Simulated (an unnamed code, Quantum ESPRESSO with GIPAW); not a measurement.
**Solid-state NMR of SrClF by GIPAW**

What would the 19F NMR spectrum of SrClF look like, and which site gives which line?

Calculated with Quantum ESPRESSO with GIPAW 8.0dev (patched build); DFT, PBEsol, plane-wave PAW (pslibrary 1.0.0 recipes), scalar-relativistic, GIPAW; a patched development version of the program.

### 1. The starting structure

Symmetry: P4/nmm, No. 129, tetragonal system. The conventional cell has a = 4.126 Å, b = 4.126 Å, c = 6.958 Å, α = 90.00°, β = 90.00°, γ = 90.00°. Nearest to Sr lie 4 F at 2.49 Å and 6 Cl at 3.09 to 3.87 Å. Cl has 6 Sr at 3.09 to 3.87 Å nearest. Nearest to F lie 4 Sr at 2.49 Å. Farther neighbours and most contacts between anions are not listed.

As a file:

```cif
data_structure
_symmetry_space_group_name_H-M 'P4/nmm:1'
_symmetry_Int_Tables_number 129
_cell_length_a 4.1259
_cell_length_b 4.1259
_cell_length_c 6.9579
_cell_angle_alpha 90.000
_cell_angle_beta 90.000
_cell_angle_gamma 90.000
_cell_volume 118.44
loop_
_atom_site_label
_atom_site_type_symbol
_atom_site_symmetry_multiplicity
_atom_site_Wyckoff_symbol
_atom_site_fract_x
_atom_site_fract_y
_atom_site_fract_z
_atom_site_occupancy
Sr1 Sr 2 c 0.00000 0.50000 0.80021 1
Cl1 Cl 2 c 0.00000 0.50000 0.35600 1
F1 F 2 a 0.50000 0.50000 0.00000 1
```

The cell is an entry of the Crystallography Open Database; it need not be the form that is stable at ambient conditions.

This structure had its atoms relaxed beforehand (DFT, PBEsol, plane-wave PAW (pslibrary 1.0.0 recipes), Quantum ESPRESSO with GIPAW), starting from the database entry, since shieldings follow bond lengths closely.

### 2. Ground state

The shielding is a linear response of the occupied states, which this run provides. It is converged far beyond what an energy needs, since the response uses the wavefunctions themselves. No empty states are asked for: the response is solved without them. The mesh has a spacing of 0.39 Å⁻¹ at most. The PAW files were made with ld1.x from the pslibrary 1.0.0 recipes, with GIPAW reconstruction switched on (the recipe of F slightly mended, as the packaged one fails to give a sound file).

The input, scf.in:

```
&control
  calculation = 'scf'
  prefix = 'x'
  outdir = './tmp/'
  pseudo_dir = './'
/
&system
  ibrav = 0
  nat = 6
  ntyp = 3
  ecutwfc = 55
  ecutrho = 330
  nbnd = 24
/
&electrons
  conv_thr = 1.0d-10
  mixing_beta = 0.7
  electron_maxstep = 100
/
ATOMIC_SPECIES
  Sr 87.620 Sr.pbesol-spn-kjpaw_psl.1.0.0-gipaw.UPF
  Cl 35.450 Cl.pbesol-n-kjpaw_psl.1.0.0-gipaw.UPF
  F 18.998 F.pbesol-n-kjpaw_psl.1.0.0-gipaw.UPF
CELL_PARAMETERS angstrom
  4.12590000 0.00000000 0.00000000
  0.00000000 4.12590000 0.00000000
  0.00000000 0.00000000 6.95790000
ATOMIC_POSITIONS crystal
  Sr 0.00000000 0.50000000 0.80021255
  Sr 0.50000000 0.00000000 0.19978745
  Cl 0.00000000 0.50000000 0.35600300
  Cl 0.50000000 0.00000000 0.64399700
  F 0.50000000 0.50000000 0.00000000
  F 0.00000000 0.00000000 -0.00000000
K_POINTS automatic
  4 4 3 0 0 0
```

The run is started by

```sh
$ mpirun -np 4 pw.x -nk 4 -in scf.in > scf.out
```

The program printed:

```text
using ibrav=0 with symmetry is DISCOURAGED, use correct ibrav instead

     bravais-lattice index     =            0
     lattice parameter (alat)  =       7.7968  a.u.
     unit-cell volume          =     799.3044 (a.u.)^3
     number of atoms/cell      =            6
     number of atomic types    =            3
     number of electrons       =        48.00
     number of Kohn-Sham states=           24
     kinetic-energy cutoff     =      55.0000  Ry
     charge density cutoff     =     330.0000  Ry
     scf convergence threshold =      1.0E-10
     mixing beta               =       0.7000
     number of iterations used =            8  plain     mixing
     Exchange-correlation= SLA-PW-PSX-PSC
                           (   1   4  10   8   0   0   0)
[...]
Sr               10.00    87.62000     Sr( 1.00)
     Cl                7.00    35.45000     Cl( 1.00)
     F                 7.00    18.99800     F ( 1.00)

     16 Sym. Ops., with inversion, found ( 8 have fractional translation)
[...]
number of k points=    12
[...]
Dense  grid:    80937 G-vectors     FFT dimensions: (  48,  48,  80)

     Smooth grid:    43971 G-vectors     FFT dimensions: (  40,  40,  64)

     Check: negative core charge=   -0.000002

     Initial potential from superposition of free atoms

     starting charge      47.9859, renormalised to      48.0000
     Starting wfcs are   32 randomized atomic wfcs

     Self-consistent Calculation

     iteration #  1     ecut=    55.00 Ry     beta= 0.70
     Davidson diagonalization with overlap
     ethr =  1.00E-02,  avg # of iterations =  2.0

     total energy              =    -786.94726753 Ry
     estimated scf accuracy    <       0.49086363 Ry

     iteration #  2     ecut=    55.00 Ry     beta= 0.70
     Davidson diagonalization with overlap
     ethr =  1.02E-03,  avg # of iterations =  4.2

     total energy              =    -787.08541313 Ry
     estimated scf accuracy    <       0.73962640 Ry

     iteration #  3     ecut=    55.00 Ry     beta= 0.70
     Davidson diagonalization with overlap
     ethr =  1.02E-03,  avg # of iterations =  2.9

     total energy              =    -787.22960455 Ry
     estimated scf accuracy    <       0.00739079 Ry

[...]
total energy              =    -787.23427228 Ry
[...]
iteration # 12     ecut=    55.00 Ry     beta= 0.70
     Davidson diagonalization with overlap
     ethr =  5.50E-12,  avg # of iterations =  2.0

     total energy              =    -787.23427228 Ry
     estimated scf accuracy    <          2.5E-10 Ry

     iteration # 13     ecut=    55.00 Ry     beta= 0.70
     Davidson diagonalization with overlap
     ethr =  5.16E-13,  avg # of iterations =  3.2

     End of self-consistent calculation
     [one-electron energies left out]

!    total energy              =    -787.23427228 Ry
     total all-electron energy =    -14953.335942 Ry
     estimated scf accuracy    <          2.4E-12 Ry

     The total energy is the sum of the following terms:
     one-electron contribution =     -91.94133439 Ry
     hartree contribution      =      72.34899700 Ry
     xc contribution           =     -77.14361517 Ry
     ewald contribution        =    -204.97313940 Ry
     one-center paw contrib.   =    -485.52518032 Ry

     convergence has been achieved in  13 iterations
[...]
JOB DONE.
```

It converged in 13 cycles to an estimated accuracy of 2e-12 Ry, on 12 irreducible k-points.

### 3. GIPAW: job nmr

A uniform field breaks periodicity, so gipaw.x applies it as a wave of small q and takes the limit. It solves for the first-order states, builds the induced current and gets the field at each nucleus by Biot–Savart; the PAW spheres add what the smooth waves miss near the nuclei. pawproj makes the reconstruction use the PAW data sets' own projectors.

The input, nmr.in:

```
&inputgipaw
  job = 'nmr'
  prefix = 'x'
  tmp_dir = './tmp/'
  restart_mode = 'from_scratch'
  verbosity = 'low'
  q_gipaw = 0.01
  spline_ps = .true.
  conv_threshold = 1.0d-11
  use_nmr_macroscopic_shape = .false.
  pawproj(1) = .true.
  pawproj(2) = .true.
  pawproj(3) = .true.
/
```

The run is started by

```sh
$ mpirun -np 4 gipaw.x -in nmr.in > nmr.out
```

The program printed:

```text
[banner, memory and clock lines left out]
[a note of our patched build left out]

     Parallelizing q-star over 1 images

     IMPORTANT: XC functional enforced from input :
     Exchange-correlation= PBESOL
                           (   1   4  10   8   0   0   0)
     Any further DFT definition will be discarded
     Please, verify this is what you really want

     Check: negative core charge=   -0.000002
[...]
projs nearly linearly dependent: l=0  n1,n2= 1, 2  s=  0.99265140
[...]
alpha_pv=     63.6126 eV

     spline_ps is .false., expect some extrapolation errors

     q-space interpolation up to    66.00 Rydberg

     GIPAW job: nmr
     NMR macroscopic correction: no
[...]
Computing the magnetic susceptibility     isolve=0    ethr=  0.1000E-10
     Starting from scratch
     k-point #    1 of    12      pool #  1
[...]
End of magnetic susceptibility calculation

     f-sum rule (1st term):
           -49.6697          0.0000          0.0000
             0.0000        -49.6697          0.0000
             0.0000          0.0000        -49.6618

     f-sum rule (2nd term):
            -1.1873          0.0000          0.0000
             0.0000         -1.1873          0.0000
             0.0000          0.0000         -1.1887

     f-sum rule (should be   -50.8448):
           -50.8570          0.0000          0.0000
             0.0000        -50.8570          0.0000
             0.0000          0.0000        -50.8504

[... susceptibilities left out ...]
     Contributions to the NMR chemical shifts: -------------------------------

     Macroscopic shape contribution in ppm:                    0.00
             0.0000          0.0000          0.0000
             0.0000          0.0000          0.0000
             0.0000          0.0000          0.0000

     Core contribution in ppm:

     Atom  1  Sr  pos: (  0.000000  0.500000  1.349475)  core sigma:        3439.71
     Atom  2  Sr  pos: (  0.500000  0.000000  0.336921)  core sigma:        3439.71
     Atom  3  Cl  pos: (  0.000000  0.500000  0.600362)  core sigma:        1049.87
     Atom  4  Cl  pos: (  0.500000  0.000000  1.086034)  core sigma:        1049.87
     Atom  5  F   pos: (  0.500000  0.500000  0.000000)  core sigma:         305.83
     Atom  6  F   pos: (  0.000000  0.000000  0.000000)  core sigma:         305.83

     Bare contribution in ppm:

     Atom  1  Sr  pos: (  0.000000  0.500000  1.349475)  bare sigma:         105.40
[...]
Atom  2  Sr  pos: (  0.500000  0.000000  0.336921)  bare sigma:         105.40
[...]
Atom  3  Cl  pos: (  0.000000  0.500000  0.600362)  bare sigma:          66.60
[...]
Atom  4  Cl  pos: (  0.500000  0.000000  1.086034)  bare sigma:          66.60
[...]
Atom  5  F   pos: (  0.500000  0.500000  0.000000)  bare sigma:          65.90
[...]
Atom  6  F   pos: (  0.000000  0.000000  0.000000)  bare sigma:          65.90
[...]
Diamagnetic contribution in ppm:

     Atom  1  Sr  pos: (  0.000000  0.500000  1.349475)  dia sigma:         -26.18
[...]
Atom  2  Sr  pos: (  0.500000  0.000000  0.336921)  dia sigma:         -26.18
[...]
Atom  3  Cl  pos: (  0.000000  0.500000  0.600362)  dia sigma:          -7.95
[...]
Atom  4  Cl  pos: (  0.500000  0.000000  1.086034)  dia sigma:          -7.95
[...]
Atom  5  F   pos: (  0.500000  0.500000  0.000000)  dia sigma:          43.10
[...]
Atom  6  F   pos: (  0.000000  0.000000  0.000000)  dia sigma:          43.10
[...]
Paramagnetic contribution in ppm:

     Atom  1  Sr  pos: (  0.000000  0.500000  1.349475)  para sigma:       -1389.14
[...]
Atom  2  Sr  pos: (  0.500000  0.000000  0.336921)  para sigma:       -1389.14
[...]
Atom  3  Cl  pos: (  0.000000  0.500000  0.600362)  para sigma:        -483.77
[...]
Atom  4  Cl  pos: (  0.500000  0.000000  1.086034)  para sigma:        -483.77
[...]
Atom  5  F   pos: (  0.500000  0.500000  0.000000)  para sigma:          67.81
[...]
Atom  6  F   pos: (  0.000000  0.000000  0.000000)  para sigma:          67.81
[...]
Paramagnetic US occ-occ contribution in ppm:

     Atom  1  Sr  pos: (  0.000000  0.500000  1.349475)  para_oo sigma:          -4.10
[...]
Atom  2  Sr  pos: (  0.500000  0.000000  0.336921)  para_oo sigma:          -4.10
[...]
Atom  3  Cl  pos: (  0.000000  0.500000  0.600362)  para_oo sigma:          -0.16
[...]
Atom  4  Cl  pos: (  0.500000  0.000000  1.086034)  para_oo sigma:          -0.16
[...]
Atom  5  F   pos: (  0.500000  0.500000  0.000000)  para_oo sigma:           0.21
[...]
Atom  6  F   pos: (  0.000000  0.000000  0.000000)  para_oo sigma:           0.21
[...]
Paramagnetic US L_R Q_R contribution in ppm:

     Atom  1  Sr  pos: (  0.000000  0.500000  1.349475)  para_lq sigma:         803.85
[...]
Atom  2  Sr  pos: (  0.500000  0.000000  0.336921)  para_lq sigma:         803.85
[...]
Atom  3  Cl  pos: (  0.000000  0.500000  0.600362)  para_lq sigma:         157.15
[...]
Atom  4  Cl  pos: (  0.500000  0.000000  1.086034)  para_lq sigma:         157.15
[...]
Atom  5  F   pos: (  0.500000  0.500000  0.000000)  para_lq sigma:        -308.41
[...]
Atom  6  F   pos: (  0.000000  0.000000  0.000000)  para_lq sigma:        -308.41
[...]
Total NMR chemical shifts in ppm: ---------------------------------------
     (adopting the Simpson convention for anisotropy and asymmetry)-----------

     Atom  1  Sr  pos: (  0.000000  0.500000  1.349475)  Total sigma:        2929.55
          2939.0406         -0.0000          0.0000
             0.0000       2939.0406          0.0000
            -0.0000          0.0000       2910.5741

     Sr      1    anisotropy:    -28.47    eta:    0.0000
[...]
Atom  2  Sr  pos: (  0.500000  0.000000  0.336921)  Total sigma:        2929.55
[... its tensor is left out ...]
     Atom  3  Cl  pos: (  0.000000  0.500000  0.600362)  Total sigma:         781.74
           796.7031          0.0000          0.0000
             0.0000        796.7031          0.0000
            -0.0000          0.0000        751.8161

     Cl      3    anisotropy:    -44.89    eta:    0.0000
[...]
Atom  4  Cl  pos: (  0.500000  0.000000  1.086034)  Total sigma:         781.74
[... its tensor is left out ...]
     Atom  5  F   pos: (  0.500000  0.500000  0.000000)  Total sigma:         174.43
           162.1509         -0.0000         -0.0000
            -0.0000        162.1509          0.0000
            -0.0000          0.0000        198.9940

     F       5    anisotropy:     36.84    eta:    0.0000
[...]
Atom  6  F   pos: (  0.000000  0.000000  0.000000)  Total sigma:         174.43
[... its tensor is left out ...]
```

The f-sum rule is met to 0.012 of 50.8 (0.02 %). Converged shieldings require that this miss be small, but a small miss does not prove them.

From the symmetric part of each tensor, with principal values σ11 ≤ σ22 ≤ σ33: σ_iso is their mean, the span is σ33 − σ11 and the skew 3(σ_iso − σ22)/span. (gipaw.x prints an anisotropy in another convention.)

```csv
site,atom no.,atoms in cell,σ_iso (ppm),span (ppm),skew
Sr,1,2,2930,28,-1.00
Cl,3,2,781.7,44.9,-1.00
F,5,2,174.4,36.8,1.00
```

The macroscopic shape term is switched off. For a spherical sample the valence susceptibility of this run would add about 10 ppm to every site, a rough estimate, since the susceptibility converges slowly and lacks part of the PAW terms. Differences within the crystal don't depend on it, but shieldings of different compounds can't be compared to better than a few ppm without it.

An axis of order three or more runs through Sr, Cl and F, so two principal values coincide and the skew is ±1. In this run the largest span is that of Cl (site symmetry 4mm), with principal values 751.8, 796.7 and 796.7 ppm.

How the isotropic values are made up (ppm). The core part is that of the free atom's core; bare is the current of the smooth valence states; the last two are what the PAW spheres add to the diamagnetic and the paramagnetic current:

```csv
site,core,bare,"reconstruction, dia","reconstruction, para"
Sr,3439.7,105.4,-26.2,-589.4
Cl,1049.9,66.6,-7.9,-326.8
F,305.8,65.9,43.1,-240.4
```

### 4. Electric field gradients

35Cl and 87Sr have a quadrupole moment, which couples to the field gradient and broadens the lines. The gradient is a property of the ground-state density and needs no response; it is taken from a second code that counts the whole PAW charge. C_Q = eQV_zz/h, with Q = -0.08112 barn for 35Cl, 0.305 barn for 87Sr.

This step: DFT, PBEsol, plane-wave PAW, default files (PAW set soft_2), scalar-relativistic, field gradients (unnamed code), on the same atoms.

The input, input.yaml:

```yaml
crystal:
  lattice:
    - [4.1259, 0.0, 0.0]
    - [0.0, 4.1259, 0.0]
    - [0.0, 0.0, 6.9579]
  atoms:
    - { symbol: Sr, position: [0.0, 0.5, 0.8002125535] }
    - { symbol: Sr, position: [0.5, 0.0, 0.1997874465] }
    - { symbol: Cl, position: [0.0, 0.5, 0.3560029961] }
    - { symbol: Cl, position: [0.5, 0.0, 0.6439970039] }
    - { symbol: F, position: [0.5, 0.5, 0.0] }
    - { symbol: F, position: [0.0, 0.0, 0.0] }
kpoints:
  mp_grid: { grid: [4, 4, 3] }
scf:
  occupations: { method: fixed }
hamiltonian:
  xc: pbesol
  pseudopotentials: { kind: paw, frozen_core: stored }
output:
  forces: false
  stress: false
  efg: { quadrupole_moments_barn: { Sr: 0.305, Cl: -0.08112 } }
```

The run is started by

```sh
$ dft run input.yaml --threads 4 --pin off --max-ram 8192MiB --backend cpu --events-out ev --progress --plain --runs-dir out
```

The program printed:

```text
[... set-up, SCF cycles and energies left out ...]
--- PAW observables at the nuclei: V_zz in 10²¹ V/m², potentials from the cell's mean, atoms counted from 1 ---
  atom   1  Sr V_zz =    +0.571543   η = 0.0000   by run symmetry: allowed   C_q = +4.2151 MHz
  atom   2  Sr V_zz =    +0.571543   η = 0.0000   by run symmetry: allowed   C_q = +4.2151 MHz
  atom   3  Cl V_zz =    -1.417042   η = 0.0000   by run symmetry: allowed   C_q = +2.7795 MHz
  atom   4  Cl V_zz =    -1.417042   η = 0.0000   by run symmetry: allowed   C_q = +2.7795 MHz
  atom   5  F  V_zz =    +0.306069   η = 0.0000   by run symmetry: allowed
  atom   6  F  V_zz =    +0.306069   η = 0.0000   by run symmetry: allowed
[the lines on potentials at the nuclei are left out]
```

It took 1.3 s on 4 threads; peak memory 0.37 GiB.

Among nuclei of half-integer spin the second-order effect is largest for 35Cl on Cl (spin 3/2, C_Q 2.78 MHz): at 9.4 T it moves the centre of gravity of the MAS line by -125 ppm from δ_iso, and by a quarter of that at twice the field, by δ_Q = −(3/40)(C_Q/ν0)²(1 + η²/3)[I(I+1) − 3/4]/[I²(2I−1)²] × 10⁶ ppm with ν0 = 39.3 MHz.

[end of part 1 of 2]

[Banner, clock, file and message-heading lines were taken out of the pw.x and gipaw.x logs.]

[Logs are printed without paths, hosts, clocks, repeated set-up lines and the standing remarks that a program may print on its own settings, such as how far it seeks lower states.]

[Hosts, paths, dates, database ids (printed as entryN), source tags and the programs' standing remarks are cut or masked in the printed files.]

[Where no reference line passes its bar on scatter, no shift is given, so a measured shift of this compound may stand uncompared.]
